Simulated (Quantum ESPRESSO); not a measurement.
# FePt3 (Isoferroplatinum): which magnetic order is lowest, part 2 of 2

Does FePt3 (Isoferroplatinum) prefer parallel or opposed moments, or none?

Quantum ESPRESSO 7.5; PBE; plane waves with GBRV 1.5 PBE potentials, no spin-orbit coupling.

So far, absolute magnetization (μB): step 2 (start 1: ferro +) 4.48.

## Step 3: Run 2 (antiferro q=(0,1/2,1/2) +−)

The cell is doubled to 8 atoms to hold this order. The wavevector q is in fractions of the reciprocal vectors of the crystal's primitive cell, as the cells of these inputs are built from it; moments change sign between cells as cos(2π q·R).

The input, pw.in:

```
&CONTROL
  calculation = 'scf'
  prefix = 'pwscf'
  outdir = './tmp'
  pseudo_dir = './pseudo'
  disk_io = 'nowf'
/
&SYSTEM
  ibrav = 0
  celldm(1) = 8
  nat = 8
  ntyp = 3
  ecutwfc = 40
  ecutrho = 280
  nbnd = 79
  occupations = 'smearing'
  smearing = 'fd'
  degauss = 0.00367493
  nspin = 2
  starting_magnetization(1) = 0.175
  starting_magnetization(2) = -0.175
  starting_magnetization(3) = 0
/
&ELECTRONS
  conv_thr = 1.6d-08
  electron_maxstep = 150
  mixing_beta = 0.3
/
ATOMIC_SPECIES
Fe1    55.8450 fe_pbe_v1.5.uspp.F.UPF
Fe2    55.8450 fe_pbe_v1.5.uspp.F.UPF
Pt    195.0840 pt_pbe_v1.4.uspp.F.UPF
CELL_PARAMETERS alat
   0.9127377181942    0.0000000000000    0.0000000000000
   0.0000000000000    1.8254754363885    0.0000000000000
   0.0000000000000    0.9127377181942    0.9127377181942
ATOMIC_POSITIONS crystal
Fe1     0.0000000000    0.0000000000    0.0000000000
Fe2     0.0000000000    0.5000000000    0.0000000000
Pt      0.0000000000    0.0000000000    0.5000000000
Pt      0.0000000000    0.5000000000    0.5000000000
Pt      0.5000000000    0.7500000000    0.5000000000
Pt      0.5000000000    0.2500000000    0.5000000000
Pt      0.5000000000    0.2500000000    0.0000000000
Pt      0.5000000000    0.7500000000    0.0000000000
K_POINTS automatic
8 4 8 0 0 0
```

The run is started by

```
$ OMP_NUM_THREADS=1 mpirun -n 4 pw.x -nk 4 -in pw.in > pw.out
```

The program printed:

```text
[banner, memory and clock lines left out]
Program PWSCF v.7.5 starts

     Message from routine setup:
     using ibrav=0 with symmetry is DISCOURAGED, use correct ibrav instead

     bravais-lattice index     =            0
     lattice parameter (alat)  =       8.0000  a.u.
     unit-cell volume          =     778.6422 (a.u.)^3
     number of atoms/cell      =            8
     number of atomic types    =            3
     number of electrons       =       128.00
     number of Kohn-Sham states=           79
     kinetic-energy cutoff     =      40.0000  Ry
     charge density cutoff     =     280.0000  Ry
     scf convergence threshold =      1.6E-08
     mixing beta               =       0.3000
     number of iterations used =            8  plain     mixing
     Exchange-correlation=  SLA  PW   PBX  PBC
                           (   1   4   3   4   0   0   0)

     celldm(1)=   8.000000  celldm(2)=   0.000000  celldm(3)=   0.000000
     celldm(4)=   0.000000  celldm(5)=   0.000000  celldm(6)=   0.000000

     crystal axes: (cart. coord. in units of alat)
               a(1) = (   0.912738   0.000000   0.000000 )
               a(2) = (   0.000000   1.825475   0.000000 )
               a(3) = (   0.000000   0.912738   0.912738 )

     reciprocal axes: (cart. coord. in units 2 pi/alat)
               b(1) = (  1.095605  0.000000  0.000000 )
               b(2) = (  0.000000  0.547802 -0.547802 )
               b(3) = (  0.000000  0.000000  1.095605 )

     PseudoPot. # 1 for Fe read from file:
     fe_pbe_v1.5.uspp.F.UPF
     Pseudo is Ultrasoft + core correction, Zval = 16.0

     PseudoPot. # 2 for Fe read from file:
     fe_pbe_v1.5.uspp.F.UPF
     Pseudo is Ultrasoft + core correction, Zval = 16.0

     PseudoPot. # 3 for Pt read from file:
     pt_pbe_v1.4.uspp.F.UPF
     Pseudo is Ultrasoft + core correction, Zval = 16.0

     atomic species   valence    mass     pseudopotential
     Fe1              16.00    55.84500     Fe( 1.00)
     Fe2              16.00    55.84500     Fe( 1.00)
     Pt               16.00   195.08400     Pt( 1.00)

     Starting magnetic structure
     atomic species   magnetization
     Fe1             0.175
     Fe2            -0.175
     Pt              0.000

     16 Sym. Ops., with inversion, found

   Cartesian axes

     site n.     atom                  positions (alat units)
         1        Fe1    tau(   1) = (   0.0000000   0.0000000   0.0000000  )
         2        Fe2    tau(   2) = (   0.0000000   0.9127377   0.0000000  )
         3        Pt     tau(   3) = (   0.0000000   0.4563689   0.4563689  )
         4        Pt     tau(   4) = (   0.0000000   1.3691066   0.4563689  )
         5        Pt     tau(   5) = (   0.4563689   1.8254754   0.4563689  )
         6        Pt     tau(   6) = (   0.4563689   0.9127377   0.4563689  )
         7        Pt     tau(   7) = (   0.4563689   0.4563689   0.0000000  )
         8        Pt     tau(   8) = (   0.4563689   1.3691066   0.0000000  )

     number of k points=    45  Fermi-Dirac smearing, width (Ry)=  0.0037
                       cart. coord. in units 2pi/alat
        k(    1) = (   0.0000000   0.0000000   0.0000000), wk =   0.0039062
        k(    2) = (   0.0000000   0.0000000   0.1369506), wk =   0.0156250
        k(    3) = (   0.0000000   0.0000000   0.2739012), wk =   0.0156250
        k(    4) = (   0.0000000   0.0000000   0.4108519), wk =   0.0156250
        k(    5) = (   0.0000000   0.0000000  -0.5478025), wk =   0.0039062
        [... 40 further k-points ...]

     Dense  grid:    61719 G-vectors     FFT dimensions: (  40,  80,  60)

     Smooth grid:    26573 G-vectors     FFT dimensions: (  30,  60,  45)

     Check: negative core charge=   -0.000014
     Generating pointlists ...
     new r_m :   0.2662 (alat units)  2.1298 (a.u.) for type    1
     new r_m :   0.2662 (alat units)  2.1298 (a.u.) for type    2
     new r_m :   0.2662 (alat units)  2.1298 (a.u.) for type    3

     Initial potential from superposition of free atoms

     starting charge     122.9999, renormalised to     128.0000

     negative rho (up, down):  5.723E-01 5.723E-01
     Starting wfcs are   98 randomized atomic wfcs

     Self-consistent Calculation

     iteration #  1     ecut=    40.00 Ry     beta= 0.30
     Davidson diagonalization with overlap
     ethr =  1.00E-02,  avg # of iterations =  2.0

     negative rho (up, down):  5.381E-01 5.381E-01

     total energy              =   -1756.18309911 Ry
     estimated scf accuracy    <      28.86450072 Ry

     total magnetization       =     0.00 Bohr mag/cell
     absolute magnetization    =     1.03 Bohr mag/cell

     iteration #  2     ecut=    40.00 Ry     beta= 0.30
     Davidson diagonalization with overlap
     ethr =  1.00E-02,  avg # of iterations =  3.5

     negative rho (up, down):  5.386E-01 5.386E-01

     total energy              =   -1762.21405053 Ry
     estimated scf accuracy    <      63.84180352 Ry

     total magnetization       =     0.00 Bohr mag/cell
     absolute magnetization    =     0.24 Bohr mag/cell

     [... further iterations left out ...]

     iteration # 17     ecut=    40.00 Ry     beta= 0.30
     Davidson diagonalization with overlap
     ethr =  2.43E-10,  avg # of iterations =  2.1

     negative rho (up, down):  5.211E-01 5.211E-01

     total energy              =   -1764.99371277 Ry
     estimated scf accuracy    <       0.00000007 Ry

     total magnetization       =    -0.00 Bohr mag/cell
     absolute magnetization    =     7.16 Bohr mag/cell

     iteration # 18     ecut=    40.00 Ry     beta= 0.30
     Davidson diagonalization with overlap
     ethr =  5.43E-11,  avg # of iterations =  2.1

     negative rho (up, down):  5.211E-01 5.211E-01

     Magnetic moment per site  (integrated on atomic sphere of radius R)
     atom   1 (R=0.266)  charge= 14.7490  magn=  3.2965
     atom   2 (R=0.266)  charge= 14.7491  magn= -3.2965
     atom   3 (R=0.266)  charge= 13.9778  magn= -0.0000
     atom   4 (R=0.266)  charge= 13.9778  magn= -0.0000
     atom   5 (R=0.266)  charge= 13.9724  magn= -0.0000
     atom   6 (R=0.266)  charge= 13.9724  magn= -0.0000
     atom   7 (R=0.266)  charge= 13.9724  magn= -0.0000
     atom   8 (R=0.266)  charge= 13.9724  magn= -0.0000

     End of self-consistent calculation

     [... lines left out ...]
     the Fermi energy is    21.5509 ev

!    total energy              =   -1764.99371286 Ry
     estimated scf accuracy    <       0.00000001 Ry
     smearing contrib. (-TS)   =      -0.00374534 Ry
     internal energy E=F+TS    =   -1764.98996752 Ry

     The total energy is F=E-TS. E is the sum of the following terms:
     one-electron contribution =    -368.31266622 Ry
     hartree contribution      =     289.44924890 Ry
     xc contribution           =    -400.18792009 Ry
     ewald contribution        =   -1285.93863010 Ry

     total magnetization       =    -0.00 Bohr mag/cell
     absolute magnetization    =     7.16 Bohr mag/cell

     convergence has been achieved in  18 iterations
```

Elapsed: 3.5 min, on 4 MPI ranks of Arm Neoverse V2, shared host; peak memory 0.93 GiB; 14 min of CPU time.

Spin moment in the atom's sphere by atom:

```csv
atom,spin moment in the atom's sphere (μB)
Fe1,3.30
Fe2,-3.30
Pt3,0.00
Pt4,0.00
Pt5,0.00
Pt6,0.00
Pt7,0.00
Pt8,0.00
```

This step gave:

```
smearing term TS       : 0.05096 eV
magnetization          : 0 μB
absolute magnetization : 7.165 μB
final state            : antiferromagnetic
```

Spin density in the bc plane at fractional x = 0.000, with atoms of Fe and Pt within 0.2 Å of it.

Values in e/Å³, 8 rows by 16 columns, each cell a mean:
```
 3.6  2.0  0.2  0.0  0.0  0.0 -0.1 -0.9 -3.6 -2.0 -0.2  0.0  0.0  0.0  0.1  0.9
 0.1  0.4  0.2  0.0  0.0  0.0  0.0  0.0 -0.1 -0.4 -0.2  0.0  0.0  0.0  0.0  0.0
 0.0  0.0  0.0  0.0  0.0  0.0  0.0  0.0  0.0  0.0  0.0  0.0  0.0  0.0  0.0  0.0
 0.0  0.0  0.0  0.0  0.0  0.0  0.0  0.0  0.0  0.0  0.0  0.0  0.0  0.0  0.0  0.0
 0.0  0.0  0.0  0.0  0.0  0.0  0.0  0.0  0.0  0.0  0.0  0.0  0.0  0.0  0.0  0.0
 0.0  0.0  0.0  0.0  0.0  0.0  0.0  0.0  0.0  0.0  0.0  0.0  0.0  0.0  0.0  0.0
 0.1  0.0  0.0  0.0  0.0 -0.1 -0.6 -0.7 -0.1  0.0  0.0  0.0  0.0  0.1  0.6  0.7
 3.6  0.5  0.0  0.0  0.0 -0.1 -0.8 -4.4 -3.6 -0.5  0.0  0.0  0.0  0.1  0.8  4.4
```
Columns run along b (7.7 Å), rows up along c (5.5 Å). Atoms in or near the plane, at fractional coordinates: Fe at (0.00, 0.00), Fe at (0.50, 0.00), Pt at (0.00, 0.50), Pt at (0.50, 0.50).

Valence density in the bc plane at fractional x = 0.000, with atoms of Fe and Pt within 0.2 Å of it. It is the smooth field of the valence electrons, not physical close to the nuclei.

Ten even steps from '0' (-6 e/Å³) to '9' (22 e/Å³), each cell a mean:
```
9832222222598322222225
4532222222245322222222
2222222222222222222222
2222222222222222222222
2222222223222222222232
3222222234432222222344
3322222224233222222242
0332222223303322222233
4442222222344422222223
3332222222233322222222
2222222222222222222222
2222222222222222222222
2222222223322222222233
5222222225852222222258
9522222224995222222249
```
Columns run along b (7.7 Å), rows up along c (5.5 Å). Atoms in or near the plane, at fractional coordinates: Fe at (0.00, 0.00), Fe at (0.50, 0.00), Pt at (0.00, 0.50), Pt at (0.50, 0.50).

## Step 4: Start 3: antiferro q=(0,0,1/2) +−

The cell is doubled to 8 atoms to hold this order.

The input, pw.in:

```
&CONTROL
  calculation = 'scf'
  prefix = 'pwscf'
  outdir = './tmp'
  pseudo_dir = './pseudo'
  disk_io = 'nowf'
/
&SYSTEM
  ibrav = 0
  celldm(1) = 8
  nat = 8
  ntyp = 3
  ecutwfc = 40
  ecutrho = 280
  nbnd = 79
  occupations = 'smearing'
  smearing = 'fd'
  degauss = 0.00367493
  nspin = 2
  starting_magnetization(1) = 0.175
  starting_magnetization(2) = -0.175
  starting_magnetization(3) = 0
/
&ELECTRONS
  conv_thr = 1.6d-08
  electron_maxstep = 150
  mixing_beta = 0.3
/
ATOMIC_SPECIES
Fe1    55.8450 fe_pbe_v1.5.uspp.F.UPF
Fe2    55.8450 fe_pbe_v1.5.uspp.F.UPF
Pt    195.0840 pt_pbe_v1.4.uspp.F.UPF
CELL_PARAMETERS alat
   0.9127377181942    0.0000000000000    0.0000000000000
   0.0000000000000    0.9127377181942    0.0000000000000
   0.0000000000000    0.0000000000000    1.8254754363885
ATOMIC_POSITIONS crystal
Fe1     0.0000000000    0.0000000000    0.0000000000
Fe2     0.0000000000    0.0000000000    0.5000000000
Pt      0.0000000000    0.5000000000    0.2500000000
Pt      0.0000000000    0.5000000000    0.7500000000
Pt      0.5000000000    0.0000000000    0.2500000000
Pt      0.5000000000    0.0000000000    0.7500000000
Pt      0.5000000000    0.5000000000    0.0000000000
Pt      0.5000000000    0.5000000000    0.5000000000
K_POINTS automatic
8 8 4 0 0 0
```

The program printed:

```text
     [... lines left out ...]
Program PWSCF v.7.5 starts
     [... lines left out ...]
     number of atoms/cell      =            8
     [... lines left out ...]
     number of electrons       =       128.00
     number of Kohn-Sham states=           79
     kinetic-energy cutoff     =      40.0000  Ry
     charge density cutoff     =     280.0000  Ry
     scf convergence threshold =      1.6E-08
     [... lines left out ...]
     16 Sym. Ops., with inversion, found
     [... lines left out ...]
     number of k points=    45  Fermi-Dirac smearing, width (Ry)=  0.0037
     [... lines left out ...]
     iteration # 22     ecut=    40.00 Ry     beta= 0.30
     [... lines left out ...]
     Magnetic moment per site  (integrated on atomic sphere of radius R)
     atom   1 (R=0.266)  charge= 14.7452  magn=  3.3285
     atom   2 (R=0.266)  charge= 14.7452  magn= -3.3285
     atom   3 (R=0.266)  charge= 13.9734  magn= -0.0000
     atom   4 (R=0.266)  charge= 13.9734  magn= -0.0000
     atom   5 (R=0.266)  charge= 13.9734  magn= -0.0000
     atom   6 (R=0.266)  charge= 13.9734  magn= -0.0000
     atom   7 (R=0.266)  charge= 13.9779  magn=  0.1579
     atom   8 (R=0.266)  charge= 13.9779  magn= -0.1579
     [... lines left out ...]
     the Fermi energy is    21.5480 ev
!    total energy              =   -1764.99101159 Ry
     estimated scf accuracy    <          1.5E-09 Ry
     smearing contrib. (-TS)   =      -0.00394651 Ry
     [... lines left out ...]
     total magnetization       =    -0.00 Bohr mag/cell
     absolute magnetization    =     7.42 Bohr mag/cell
     convergence has been achieved in  22 iterations
```

It took 3.4 min on 4 MPI ranks; peak memory 0.85 GiB.

Spin moment in the atom's sphere by atom:

```csv
atom,spin moment in the atom's sphere (μB)
Fe1,3.33
Fe2,-3.33
Pt3,0.00
Pt4,0.00
Pt5,0.00
Pt6,0.00
Pt7,0.16
Pt8,-0.16
```

This step gave:

* smearing term TS: 0.05369 eV
* magnetization: 0 μB
* absolute magnetization: 7.416 μB
* final state: antiferromagnetic

## Step 5: Start 4: antiferro q=(1/2,1/2,1/2) +−

The cell is doubled to 8 atoms to hold this order.

The input, pw.in:

```
&CONTROL
  calculation = 'scf'
  prefix = 'pwscf'
  outdir = './tmp'
  pseudo_dir = './pseudo'
  disk_io = 'nowf'
/
&SYSTEM
  ibrav = 0
  celldm(1) = 8
  nat = 8
  ntyp = 3
  ecutwfc = 40
  ecutrho = 280
  nbnd = 79
  occupations = 'smearing'
  smearing = 'fd'
  degauss = 0.00367493
  nspin = 2
  starting_magnetization(1) = 0.175
  starting_magnetization(2) = -0.175
  starting_magnetization(3) = 0
/
&ELECTRONS
  conv_thr = 1.6d-08
  electron_maxstep = 150
  mixing_beta = 0.3
/
ATOMIC_SPECIES
Fe1    55.8450 fe_pbe_v1.5.uspp.F.UPF
Fe2    55.8450 fe_pbe_v1.5.uspp.F.UPF
Pt    195.0840 pt_pbe_v1.4.uspp.F.UPF
CELL_PARAMETERS alat
   1.8254754363885    0.0000000000000    0.0000000000000
   0.9127377181942    0.9127377181942    0.0000000000000
   0.9127377181942    0.0000000000000    0.9127377181942
ATOMIC_POSITIONS crystal
Fe1     0.0000000000    0.0000000000    0.0000000000
Fe2     0.5000000000    0.0000000000    0.0000000000
Pt      0.5000000000    0.5000000000    0.5000000000
Pt      0.0000000000    0.5000000000    0.5000000000
Pt      0.0000000000    0.0000000000    0.5000000000
Pt      0.5000000000    0.0000000000    0.5000000000
Pt      0.0000000000    0.5000000000    0.0000000000
Pt      0.5000000000    0.5000000000    0.0000000000
K_POINTS automatic
4 8 8 0 0 0
```

The program printed:

```text
     [... lines left out ...]
Program PWSCF v.7.5 starts
     [... lines left out ...]
     number of atoms/cell      =            8
     [... lines left out ...]
     number of electrons       =       128.00
     number of Kohn-Sham states=           79
     kinetic-energy cutoff     =      40.0000  Ry
     charge density cutoff     =     280.0000  Ry
     scf convergence threshold =      1.6E-08
     [... lines left out ...]
     48 Sym. Ops., with inversion, found
     [... lines left out ...]
     number of k points=    19  Fermi-Dirac smearing, width (Ry)=  0.0037
     [... lines left out ...]
     iteration # 18     ecut=    40.00 Ry     beta= 0.30
     [... lines left out ...]
     Magnetic moment per site  (integrated on atomic sphere of radius R)
     atom   1 (R=0.266)  charge= 14.7411  magn=  3.3722
     atom   2 (R=0.266)  charge= 14.7411  magn= -3.3723
     atom   3 (R=0.266)  charge= 13.9761  magn=  0.0001
     atom   4 (R=0.266)  charge= 13.9761  magn=  0.0001
     atom   5 (R=0.266)  charge= 13.9761  magn=  0.0001
     atom   6 (R=0.266)  charge= 13.9761  magn=  0.0001
     atom   7 (R=0.266)  charge= 13.9761  magn=  0.0001
     atom   8 (R=0.266)  charge= 13.9761  magn=  0.0001
     [... lines left out ...]
     the Fermi energy is    21.5335 ev
!    total energy              =   -1764.97888111 Ry
     estimated scf accuracy    <       0.00000002 Ry
     smearing contrib. (-TS)   =      -0.00399893 Ry
     [... lines left out ...]
     total magnetization       =     0.00 Bohr mag/cell
     absolute magnetization    =     7.39 Bohr mag/cell
     convergence has been achieved in  18 iterations
```

It took 1.9 min on 4 MPI ranks; peak memory 0.77 GiB; 7.8 min of CPU time.

This step gave:

```yaml
smearing_term_ts: 0.05441 eV
magnetization: 0 μB
absolute_magnetization: 7.386 μB
final_state: antiferromagnetic
largest_moment: 3.372 μB
```

## Step 6: Run 5 (no spin polarisation)

The input, pw.in:

```
&CONTROL
  calculation = 'scf'
  prefix = 'pwscf'
  outdir = './tmp'
  pseudo_dir = './pseudo'
  disk_io = 'nowf'
/
&SYSTEM
  ibrav = 0
  celldm(1) = 8
  nat = 4
  ntyp = 2
  ecutwfc = 40
  ecutrho = 280
  nbnd = 42
  occupations = 'smearing'
  smearing = 'fd'
  degauss = 0.00367493
/
&ELECTRONS
  conv_thr = 8d-09
  electron_maxstep = 150
  mixing_beta = 0.3
/
ATOMIC_SPECIES
Fe     55.8450 fe_pbe_v1.5.uspp.F.UPF
Pt    195.0840 pt_pbe_v1.4.uspp.F.UPF
CELL_PARAMETERS alat
   0.9127377181942    0.0000000000000    0.0000000000000
   0.0000000000000    0.9127377181942    0.0000000000000
   0.0000000000000    0.0000000000000    0.9127377181942
ATOMIC_POSITIONS crystal
Fe      0.0000000000    0.0000000000    0.0000000000
Pt      0.0000000000    0.5000000000    0.5000000000
Pt      0.5000000000    0.0000000000    0.5000000000
Pt      0.5000000000    0.5000000000    0.0000000000
K_POINTS automatic
8 8 8 0 0 0
```

The program printed:

```text
     [... lines left out ...]
Program PWSCF v.7.5 starts
     [... lines left out ...]
     number of atoms/cell      =            4
     [... lines left out ...]
     number of electrons       =        64.00
     number of Kohn-Sham states=           42
     kinetic-energy cutoff     =      40.0000  Ry
     charge density cutoff     =     280.0000  Ry
     scf convergence threshold =      8.0E-09
     [... lines left out ...]
     48 Sym. Ops., with inversion, found
     [... lines left out ...]
     number of k points=    35  Fermi-Dirac smearing, width (Ry)=  0.0037
     [... lines left out ...]
     iteration # 27     ecut=    40.00 Ry     beta= 0.30
     [... lines left out ...]
     the Fermi energy is    21.3739 ev
!    total energy              =    -882.40892725 Ry
     estimated scf accuracy    <          7.2E-09 Ry
     smearing contrib. (-TS)   =      -0.00524728 Ry
     [... lines left out ...]
     convergence has been achieved in  27 iterations
```

Elapsed: 21 s, on 4 MPI ranks; peak memory 0.36 GiB; 82 s of CPU time.

Read from the output:

```yaml
smearing_term_ts: 0.07139 eV
final_state: non-magnetic (no spin polarisation)
```

## Step 7: Ranking

An order is kept where moments of 0.15 μB or more survive with the typed signs; meshes match where a doubled cell samples the same k points as the first cell.

Orders:

```csv
start,final state,typed order kept,energy over the lowest (meV a seeded atom),largest site moment (μB),net moment (μB a cell of the first run),mesh matched,CPU time (s)
ferro +,ferromagnetic,yes,96.23,3.278,4.275,yes,115.5
"antiferro q=(0,1/2,1/2) +-",antiferromagnetic,yes,0,3.297,0,yes,828.5
"antiferro q=(0,0,1/2) +-",antiferromagnetic,yes,18.38,3.328,0,yes,812.9
"antiferro q=(1/2,1/2,1/2) +-",antiferromagnetic,yes,100.9,3.372,0,yes,467
no spin polarisation,non-magnetic,-,1196,0,0,yes,82.12
```

## Step 8: Summary of results

| Item | Value |
| --- | --- |
| lowest state found | antiferromagnetic (from antiferro q=(0,1/2,1/2) +-) |
| largest site moment | 3.30 μB |
| next state with moments | antiferromagnetic, 18.4 meV a seeded atom higher |
| state without moments | 1196 meV a seeded atom higher |

What this shows: Forming the moments gains more than four times the spread of the orders, as local moments do. Only these 5 starts were compared; other wavevectors, canted and longer-period orders were not.

[Logs and program files are shortened in this print: banners, set-up blocks, solver, clock and traceback lines can be left out without a mark of their own.]

[Logs are printed without paths, hosts, clocks, repeated set-up lines and the standing remarks that a program may print on its own settings, such as how far it seeks lower states.]

[Hosts, paths, dates, database ids (printed as entryN), source tags and the programs' standing remarks are cut or masked in the printed files.]

[Where a cell is said to come from a database of computed structures, the database is the Materials Project.]
